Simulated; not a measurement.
**Sc_C in C (Fd-3m), charge −1**

Wanted: the geometry of Sc_C at charge −1 in C (Fd-3m), and the states that it brings. We take a cell of 128 host atoms with 1 C taken out and 1 Sc put in.

Program: an electronic-structure code. Level of theory: plane-wave PAW DFT, PBEsol; relaxation and single points of a defect supercell at fixed charge in a uniform background. Results are calculated unless marked as measured.

**1. The structure**

The cell holds 128 atoms: 127 C and 1 Sc. Cell: a = 10.052 Å, b = 10.052 Å, c = 10.052 Å, α = 60.0°, β = 60.0°, γ = 60.0°. It derives from C (space group Fd-3m). Nearest the centre at fractional (0.500, 0.500, 0.500): Sc85 at 0.00 Å, C86 at 1.54 Å, C54 at 1.54 Å, C78 at 1.54 Å, C84 at 1.54 Å, C53 at 2.51 Å, C55 at 2.51 Å, C83 at 2.51 Å. The cell carries charge −1.

Known beforehand: the electronic dielectric constant, 5.87, and the static one, 5.87, from a response run on this crystal (DFPT, PBEsol) at that run's own cell.

The cell's shortest repeat is 10.1 Å.

**2. Geometry, PBEsol**

Random displacements of about 0.05 Å break the site symmetry at the start, so that the relaxation can reach a distorted minimum if there is one. Forces are taken at one point at (¼, ¼, ¼). The cell holds 1 electron more than the neutral one, with a uniform background that keeps it neutral on the whole.

Input file qm1.relax/input.yaml:

```yaml
crystal:
  lattice:
    - [0.0, 7.10752372, 7.10752372]
    - [7.10752372, 0.0, 7.10752372]
    - [7.10752372, 7.10752372, 0.0]
  atoms:
    - { symbol: C, position: [0.0, 0.0, 0.0] }
    - { symbol: C, position: [0.0625, 0.0625, 0.0625] }
[... 19 atom lines left out ...]
    - { symbol: C, position: [0.0625, 0.5625, 0.5625] }
[... 1 atom line left out ...]
    - { symbol: C, position: [0.0625, 0.5625, 0.8125] }
[... 21 atom lines left out ...]
    - { symbol: C, position: [0.3125, 0.3125, 0.5625] }
    - { symbol: C, position: [0.25, 0.25, 0.75] }
    - { symbol: C, position: [0.3125, 0.3125, 0.8125] }
[... 3 atom lines left out ...]
    - { symbol: C, position: [0.3125, 0.5625, 0.3125] }
    - { symbol: C, position: [0.25, 0.5, 0.5] }
    - { symbol: C, position: [0.3125, 0.5625, 0.5625] }
    - { symbol: C, position: [0.25, 0.5, 0.75] }
    - { symbol: C, position: [0.3125, 0.5625, 0.8125] }
[... 2 atom lines left out ...]
    - { symbol: C, position: [0.25, 0.75, 0.25] }
    - { symbol: C, position: [0.3125, 0.8125, 0.3125] }
    - { symbol: C, position: [0.25, 0.75, 0.5] }
    - { symbol: C, position: [0.3125, 0.8125, 0.5625] }
    - { symbol: C, position: [0.25, 0.75, 0.75] }
[... 6 atom lines left out ...]
    - { symbol: C, position: [0.5625, 0.0625, 0.5625] }
[... 1 atom line left out ...]
    - { symbol: C, position: [0.5625, 0.0625, 0.8125] }
[... 3 atom lines left out ...]
    - { symbol: C, position: [0.5625, 0.3125, 0.3125] }
    - { symbol: C, position: [0.5, 0.25, 0.5] }
    - { symbol: C, position: [0.5625, 0.3125, 0.5625] }
    - { symbol: C, position: [0.5, 0.25, 0.75] }
    - { symbol: C, position: [0.5625, 0.3125, 0.8125] }
[... 1 atom line left out ...]
    - { symbol: C, position: [0.5625, 0.5625, 0.0625] }
    - { symbol: C, position: [0.5, 0.5, 0.25] }
    - { symbol: C, position: [0.5625, 0.5625, 0.3125] }
    - { symbol: Sc, position: [0.5, 0.5, 0.5] }
    - { symbol: C, position: [0.5625, 0.5625, 0.5625] }
    - { symbol: C, position: [0.5, 0.5, 0.75] }
    - { symbol: C, position: [0.5625, 0.5625, 0.8125] }
[... 1 atom line left out ...]
    - { symbol: C, position: [0.5625, 0.8125, 0.0625] }
    - { symbol: C, position: [0.5, 0.75, 0.25] }
    - { symbol: C, position: [0.5625, 0.8125, 0.3125] }
    - { symbol: C, position: [0.5, 0.75, 0.5] }
    - { symbol: C, position: [0.5625, 0.8125, 0.5625] }
[... 7 atom lines left out ...]
    - { symbol: C, position: [0.8125, 0.0625, 0.5625] }
[... 4 atom lines left out ...]
    - { symbol: C, position: [0.75, 0.25, 0.25] }
    - { symbol: C, position: [0.8125, 0.3125, 0.3125] }
    - { symbol: C, position: [0.75, 0.25, 0.5] }
    - { symbol: C, position: [0.8125, 0.3125, 0.5625] }
    - { symbol: C, position: [0.75, 0.25, 0.75] }
[... 2 atom lines left out ...]
    - { symbol: C, position: [0.8125, 0.5625, 0.0625] }
    - { symbol: C, position: [0.75, 0.5, 0.25] }
    - { symbol: C, position: [0.8125, 0.5625, 0.3125] }
    - { symbol: C, position: [0.75, 0.5, 0.5] }
[... 5 atom lines left out ...]
    - { symbol: C, position: [0.75, 0.75, 0.25] }
[... 4 atom lines left out ...]
    - { symbol: C, position: [0.8125, 0.8125, 0.8125] }
  host:
    repeats: [4, 4, 4]
    atoms:
      - { symbol: C, position: [0.0, 0.0, 0.0] }
      - { symbol: C, position: [0.25, 0.25, 0.25] }
total_charge: -1
basis:
  ecutwfc: 420
  xc_grid: 2
hamiltonian:
  xc: pbesol
  pseudopotentials: { kind: paw, paw: { folder: soft_1 }, xc_functional: pbe }
kpoints:
  mp_grid: { grid: [1, 1, 1], shift: [0.25, 0.25, 0.25] }
scf:
  occupations: { method: fixed }
  max_iter: 60
output:
  forces: true
  charged_corrections:
    epsilon: 5.87
    static_epsilon: 5.87
    defect_position: [0.5, 0.5, 0.5]
relax:
  f_tol: 0.02
  max_steps: 80
  random_displacement: { amplitude: 0.05, seed: 942 }
checkpoint:
  write: "../qm1.relax.run"
  compress: false
  write_wavefunctions: true
  write_every: 100000
```

Launch:

```bash
> dft run input.yaml --threads 4 --pin off --max-ram 15073MiB --backend cpu --events-out ev --progress --plain --runs-dir out
```

Numbers of over 12 decimals in the logs are rounded to 6 here.

Output:

```text
[... repeated set-up lines and file paths are left out, and long positions are rounded to six places ...]
Engine: dft, aarch64-unknown-linux-gnu
Pseudopotentials: kind: paw
Pseudopotential: C, paw, valence charge 4, recommended cutoff 420 eV (normal), soft_1/C.paw
Pseudopotential: Sc, paw, valence charge 11, recommended cutoff 420 eV (normal), soft_1/Sc.paw
Functional definition: PBEsol
  exchange = pbesol_x
  correlation = pbesol_c
Crystal: 128 atoms, lattice volume = 718.100 Å³
Basis set: ecut = 420 eV, 14163 PW (Γ), exchange–correlation on 144×144×144 points (8 copies of the dense FFT grid, shifted against one another)
Bands: 388, of which v1, the nominal top of the filled ones, is band 260 counted from 1 (259 counted from 0)
Symmetry: 1 space group operations
k-points: 1
Non-local potential: C, projectors of the file, l = 0: 2, l = 1: 2, l = 2: 1
Non-local potential: Sc, projectors of the file, l = 0: 3, l = 1: 2, l = 2: 3, l = 3: 1
PAW form: soft (Blöchl's): semilocal exchange-correlation on the pseudo side does not see the compensation charge
PAW frozen core: C, regenerated for the run's functional, and the local potential with it (the file was generated under x = pbe(κ = 0.804, μ = 0.219515), c = pbe(β = 0.066725))
PAW frozen core: Sc, regenerated for the run's functional, and the local potential with it (the file was generated under x = pbe(κ = 0.804, μ = 0.219515), c = pbe(β = 0.066725))
PAW one-centre angular grid: C, 110 points (default); XC on 64 Gauss nodes
PAW one-centre angular grid: Sc, 590 points (default); XC on 64 Gauss nodes
Initial density: superposition of atomic densities (chi_scale 0.1, normalization cell, long waves kept (reshape's long-wave potential 0.28 eV rms))
Initial wavefunctions: pseudopotential atomic-orbital guess
Functional: x = pbesol(κ = 0.804, μ = 0.123457), c = pbesol(β = 0.046)
SCF iter   1: F=—  HF=-33459.922819 eV  |F-HF|=—  |Δ(HF+E_count)|=         —  Δρ=1.76e-1  dr2=4.14e2  ethr=3.10e-3  ⟨swp⟩=4.0  Hψ=1306  notcnv=0  defer=126
preconditioner: auto → Resta (q_TF=auto, 2.585 Å⁻¹)  ε∞=4.4  [insulator: Δε(μ)=0.248 eV  Ē_g=16.974 eV  n_scr=180 (ndim 8)  ℏωp=31.4 eV  f_vac=0.000  ε∞_Penn≈4.4]
SCF iter   2: F=—  HF=-33404.353507 eV  |F-HF|=—  |Δ(HF+E_count)|=    5.56e1  Δρ=9.68e-2  dr2=6.48e1  ethr=3.10e-3  ⟨swp⟩=4.0  Hψ=685  notcnv=0  defer=123
SCF iter   3: F=—  HF=-33390.291368 eV  |F-HF|=—  |Δ(HF+E_count)|=    1.41e1  Δρ=5.02e-2  dr2=1.30e1  ethr=3.10e-3  ⟨swp⟩=3.0  Hψ=666  notcnv=0  defer=121
SCF iter   4: F=—  HF=-33385.867136 eV  |F-HF|=—  |Δ(HF+E_count)|=    4.42e0  Δρ=1.15e-2  dr2=1.01e0  ethr=2.50e-3  ⟨swp⟩=2.0  Hψ=658  notcnv=0  defer=126
SCF iter   5: F=—  HF=-33385.671179 eV  |F-HF|=—  |Δ(HF+E_count)|=   1.96e-1  Δρ=4.45e-3  dr2=1.78e-1  ethr=1.94e-4  ⟨swp⟩=2.0  Hψ=657  notcnv=0  defer=126
SCF iter   6: F=—  HF=-33385.656816 eV  |F-HF|=—  |Δ(HF+E_count)|=   1.44e-2  Δρ=1.23e-3  dr2=1.31e-2  ethr=3.41e-5  ⟨swp⟩=4.0  Hψ=538  notcnv=0  defer=126
SCF iter   7: F=—  HF=-33385.656139 eV  |F-HF|=—  |Δ(HF+E_count)|=   6.77e-4  Δρ=2.61e-4  dr2=5.53e-4  ethr=2.53e-6  ⟨swp⟩=2.0  Hψ=658  notcnv=0  defer=126
SCF iter   8: F=—  HF=-33385.655353 eV  |F-HF|=—  |Δ(HF+E_count)|=   7.86e-4  Δρ=5.60e-5  dr2=1.79e-5  ethr=1.06e-7  ⟨swp⟩=3.0  Hψ=534  notcnv=0  defer=126
SCF iter   9: F=-33385.655350 eV  HF=-33385.655351 eV  |F-HF|=1.05e-6  |Δ(HF+E_count)|=   1.99e-6  Δρ=1.62e-5  dr2=1.71e-6  ethr=1.92e-9  ⟨swp⟩=5.0  Hψ=959  notcnv=0
SCF 1 converged in 9 iterations: F = -33385.655350 eV  dr2 = 1.71e-6
  greatest PAW one-centre occupation: 0.998 electrons in one spin orbital (limit 2), on the Sc atom at site 84 (counted from 0), in its partial waves of l = 0
relax step   1: F+E_penalty+E_count = -33385.65534997 eV  Δ(F+E_penalty+E_count) = +0.000e0 eV  max|allowed force component| = 1.735e1 eV/Å  Δτ_max = 0.0000 Å  (9 SCF iters, dr2 threshold 1.00e-5 eV, accepted)
[... the SCF cycles and remarks between the steps are left out from here to the last step ...]
relax step   2: F+E_penalty+E_count = -33401.67171535 eV  Δ(F+E_penalty+E_count) = -1.602e1 eV  max|allowed force component| = 9.050e0 eV/Å  Δτ_max = 0.1762 Å  (5 SCF iters, dr2 threshold 1.00e-4 eV, accepted)
relax step   3: F+E_penalty+E_count = -33407.09682853 eV  Δ(F+E_penalty+E_count) = -5.425e0 eV  max|allowed force component| = 3.264e0 eV/Å  Δτ_max = 0.2000 Å  (6 SCF iters, dr2 threshold 1.00e-4 eV, accepted)
relax step   4: F+E_penalty+E_count = -33407.58988552 eV  Δ(F+E_penalty+E_count) = -4.931e-1 eV  max|allowed force component| = 2.960e-1 eV/Å  Δτ_max = 0.2000 Å  (5 SCF iters, dr2 threshold 1.00e-4 eV, accepted)
relax step   5: F+E_penalty+E_count = -33407.57401505 eV  Δ(F+E_penalty+E_count) = +1.587e-2 eV  max|allowed force component| = 1.205e0 eV/Å  Δτ_max = 0.2000 Å  (6 SCF iters, dr2 threshold 5.48e-6 eV, rejected (line search))
relax step   6: F+E_penalty+E_count = -33407.63534489 eV  Δ(F+E_penalty+E_count) = -4.546e-2 eV  max|allowed force component| = 3.053e-1 eV/Å  Δτ_max = 0.0830 Å  (7 SCF iters, accepted)
relax step   7: F+E_penalty+E_count = -33407.64919078 eV  Δ(F+E_penalty+E_count) = -1.385e-2 eV  max|allowed force component| = 4.180e-1 eV/Å  Δτ_max = 0.1000 Å  (6 SCF iters, dr2 threshold 5.82e-6 eV, accepted)
relax step   8: F+E_penalty+E_count = -33407.69056654 eV  Δ(F+E_penalty+E_count) = -4.138e-2 eV  max|allowed force component| = 2.458e-1 eV/Å  Δτ_max = 0.1500 Å  (5 SCF iters, dr2 threshold 1.00e-4 eV, accepted)
relax step   9: F+E_penalty+E_count = -33407.60828537 eV  Δ(F+E_penalty+E_count) = +8.228e-2 eV  max|allowed force component| = 1.160e0 eV/Å  Δτ_max = 0.1950 Å  (6 SCF iters, dr2 threshold 2.09e-5 eV, rejected (line search))
relax step  10: F+E_penalty+E_count = -33407.68454215 eV  Δ(F+E_penalty+E_count) = +6.024e-3 eV  max|allowed force component| = 5.554e-1 eV/Å  Δτ_max = 0.0975 Å  (7 SCF iters, rejected (line search))
relax step  11: F+E_penalty+E_count = -33407.70685900 eV  Δ(F+E_penalty+E_count) = -1.629e-2 eV  max|allowed force component| = 1.221e-1 eV/Å  Δτ_max = 0.0476 Å  (7 SCF iters, accepted)
relax step  12: F+E_penalty+E_count = -33407.71086833 eV  Δ(F+E_penalty+E_count) = -4.009e-3 eV  max|allowed force component| = 2.900e-2 eV/Å  Δτ_max = 0.0328 Å  (5 SCF iters, dr2 threshold 3.68e-6 eV, accepted)
SCF iter   1: F=—  HF=-33407.711769 eV  |F-HF|=—  |Δ(HF+E_count)|=         —  Δρ=2.28e-4  dr2=3.22e-4  ethr=1.00e-6  ⟨swp⟩=4.0  Hψ=733  notcnv=0  defer=126
SCF iter   2: F=—  HF=-33407.711657 eV  |F-HF|=—  |Δ(HF+E_count)|=   1.12e-4  Δρ=1.04e-4  dr2=4.54e-5  ethr=6.18e-8  ⟨swp⟩=2.0  Hψ=655  notcnv=0  defer=122
SCF iter   3: F=—  HF=-33407.710964 eV  |F-HF|=—  |Δ(HF+E_count)|=   6.93e-4  Δρ=2.37e-5  dr2=2.36e-6  ethr=8.74e-9  ⟨swp⟩=2.0  Hψ=526  notcnv=0  defer=122
SCF iter   4: F=—  HF=-33407.710964 eV  |F-HF|=—  |Δ(HF+E_count)|=   4.62e-7  Δρ=5.51e-6  dr2=1.80e-7  ethr=4.54e-10  ⟨swp⟩=3.0  Hψ=530  notcnv=0  defer=122
SCF iter   5: F=-33407.710964 eV  HF=-33407.710964 eV  |F-HF|=5.60e-10  |Δ(HF+E_count)|=   2.58e-8  Δρ=1.52e-6  dr2=9.84e-9  ethr=1.92e-11  ⟨swp⟩=4.0  Hψ=961  notcnv=0
SCF 13 converged in 5 iterations: F = -33407.710964 eV  dr2 = 9.84e-9
relax step  13: F+E_penalty+E_count = -33407.71096356 eV  Δ(F+E_penalty+E_count) = -9.523e-5 eV  max|allowed force component| = 1.390e-2 eV/Å  Δτ_max = 0.0028 Å  (5 SCF iters, accepted)
NSCF: frozen V_eff on 1 k-points
the band table was solved once a step of the walk had ended and its energy, with any forces and stress, was formed, with the checks that follow a solve (1789 applications of the Hamiltonian). They found nothing against the state; [...]
SCF converged after 5 iterations
Free energy (F): -33407.710964 eV
Harris-Foulkes:  -33407.710964 eV  (|F-HF|=5.60e-10)
Internal energy: -33407.710964 eV  (E = F + TS)
E sigma→0 (E₀):  -33407.710964 eV
Fermi energy:    15.109526 eV
--- Per-component energies (eV) ---
  E_band       = 2299.249416
  E_kinetic    = 11749.442637
  E_local      = -7633.150299  (includes V_loc(G=0)·N_el)
  E_nonlocal   = 3071.664224
  E_hartree    = 1949.846021
  E_xc         = -6143.273528
  E_vxc        = -7612.810621  (∫ρ·V_xc dr)
  E_paw        = -13178.444464  (= ΣΔE_a)
  E_vpaw       = -1175.592091  (= ΣTr[D̂ρ^β])
  E_aug_tail   = 0.002638  (compensation charges beyond the density's cutoff)
  E_ewald      = -23226.606978
  E_core_change = 2.808787  (= ΣΔE_core)
  E_smearing   = -0.000000  (= −TS)
  E_closure    = -0.000000  (closes the sum)
  E_deformation_potential = -22.210637  (in the stress; not in F)
  Σ components = -33407.710964   (vs F -33407.710964, Δ=0.00e0)
--- Forces (eV/Å), atoms counted from 1 ---
  atom   1  C     -0.00290757    -0.00500947    -0.00467660
  atom   2  C      0.00134433     0.00512095     0.00259637
  [... 50 atoms left out ...]
  atom  53  C      0.00351173     0.00458279     0.00473247
  atom  54  C     -0.00516938    -0.00045057    -0.00165132
  atom  55  C     -0.00144258     0.00035865     0.00083921
  [... 5 atoms left out ...]
  atom  61  C     -0.00121657     0.00062349     0.00111477
  [... 16 atoms left out ...]
  atom  78  C      0.00162886    -0.00613817     0.00067056
  atom  79  C     -0.00149501    -0.00092218    -0.00060442
  [... 4 atoms left out ...]
  atom  84  C     -0.00378272    -0.00254771    -0.00610143
  atom  85  Sc    -0.00342443     0.00095653    -0.00126553
  atom  86  C      0.00084573    -0.00123614     0.00233385
  atom  87  C     -0.00246429    -0.00274242    -0.00059077
  [... 41 atoms left out ...]
  max |Σ_I F_I| component: 1.72e-5 eV/Å
--- Charged-cell corrections in eV (Makov–Payne, q = -1.000 e, ε = 5.870) ---
  F (periodic)     = -33407.710964  (uncorrected; the corrections below are reported, never added to it)
  E_corr1          = +0.395605  (monopole, q²α_M/2εL)
  F Makov-Payne    = -33407.315359  (F + E_corr1; no measured alignment; for a localised charge, not one spread in a band: unchecked)
  no potential alignment in this run, which stands beside a crystal: run the host's input off dft write-host-input, and read the two finished runs by dft place-levels (neither reads a slab, a wire or a sheet, whose cell leaves a vacuum)
--- Band table (eV) ---
  k-point 0: bands = ["-31.1743", "-10.7824", "-10.7821", "-10.6272", [... 380 left out ...] "24.5650", "24.5651", "24.6008", "24.6509"]
--- Relaxed structure (13 steps of the walk, 10 accepted, 0 SCFs on fresh bases) ---
  F+E_penalty+E_count = -33407.71096356 eV   max|allowed force component| = 1.390e-2 eV/Å
  atoms:
    - { symbol: C, position: [0.000673, -0.000201, 0.000562] }
    - { symbol: C, position: [0.063221, 0.062356, 0.063116] }
    [... 50 atoms left out ...]
    - { symbol: C, position: [0.241361, 0.503709, 0.504470] }
    - { symbol: C, position: [0.265339, 0.581552, 0.582312] }
    - { symbol: C, position: [0.242978, 0.501798, 0.755808] }
    [... 5 atoms left out ...]
    - { symbol: C, position: [0.242978, 0.755045, 0.502560] }
    [... 16 atoms left out ...]
    - { symbol: C, position: [0.582417, 0.264471, 0.582309] }
    - { symbol: C, position: [0.502672, 0.242107, 0.755806] }
    [... 4 atoms left out ...]
    - { symbol: C, position: [0.582411, 0.581542, 0.265264] }
    - { symbol: Sc, position: [0.484038, 0.483185, 0.483963] }
    - { symbol: C, position: [0.567753, 0.566880, 0.567649] }
    - { symbol: C, position: [0.501075, 0.500202, 0.749614] }
    [... 41 atoms left out ...]
```

Elapsed: 2.9 min, on 4 threads of Arm Neoverse V2, shared host; peak memory 1.9 GiB; 11 min of CPU time.

Relaxation path:

```csv
step,energy less that of the first step (eV),largest force component (eV/Å)
1,0.0000,17.3490
2,-16.0164,9.0502
3,-21.4415,3.2636
4,-21.9345,0.2960
5,-21.9187,1.2046
6,-21.9800,0.3053
7,-21.9938,0.4180
8,-22.0352,0.2458
9,-21.9529,1.1597
10,-22.0292,0.5554
11,-22.0515,0.1221
12,-22.0555,0.0290
13,-22.0556,0.0139
```

Relaxation steps 5, 9, 10 were tried and not accepted.

The atoms that moved most (Å, from the sites as typed, ahead of the random displacement, the mean shift of all atoms taken out):

| atom | dx | dy | dz | length |
| --- | --- | --- | --- | --- |
| Sc85 | -0.233 | -0.233 | -0.233 | 0.404 |
| C54 | 0.277 | -0.200 | -0.200 | 0.396 |
| C78 | -0.200 | 0.276 | -0.200 | 0.396 |
| C84 | -0.200 | -0.200 | 0.276 | 0.396 |
| C86 | 0.068 | 0.068 | 0.068 | 0.118 |
| C83 | -0.036 | -0.036 | 0.058 | 0.077 |
| C53 | 0.058 | -0.036 | -0.035 | 0.077 |
| C77 | -0.035 | 0.058 | -0.035 | 0.077 |

The largest force component ends at 0.0139 eV/Å, within the tolerance of 0.02 eV/Å. The energy fell by 22.06 eV, counted from the randomly displaced start.

Neighbours of Sc85 at the end:

```
atom  distance (Å)
 C54         1.849
 C84         1.849
 C78         1.849
 C86         2.061
 C53         2.252
 C77         2.252
 C83         2.252
 C46         2.589
 C76         2.590
 C52         2.590
 C55         2.610
 C61         2.610
 C79         2.610
C109         2.610
 C91         2.610
C115         2.610
```

[end of part 1 of 2]

[Logs are printed without paths, hosts, clocks, repeated set-up lines and the standing remarks that a program may print on its own settings, such as how far it seeks lower states.]

[Hosts, paths, dates, database ids (printed as entryN), source tags and the programs' standing remarks are cut or masked in the printed files.]

[A defect's name tells the site on which it was built; relaxed atoms can leave that site.]

[For some hosts the program warned that the k-mesh of the response run may be too coarse for force constants and the static dielectric constant; such warnings are not shown here.]
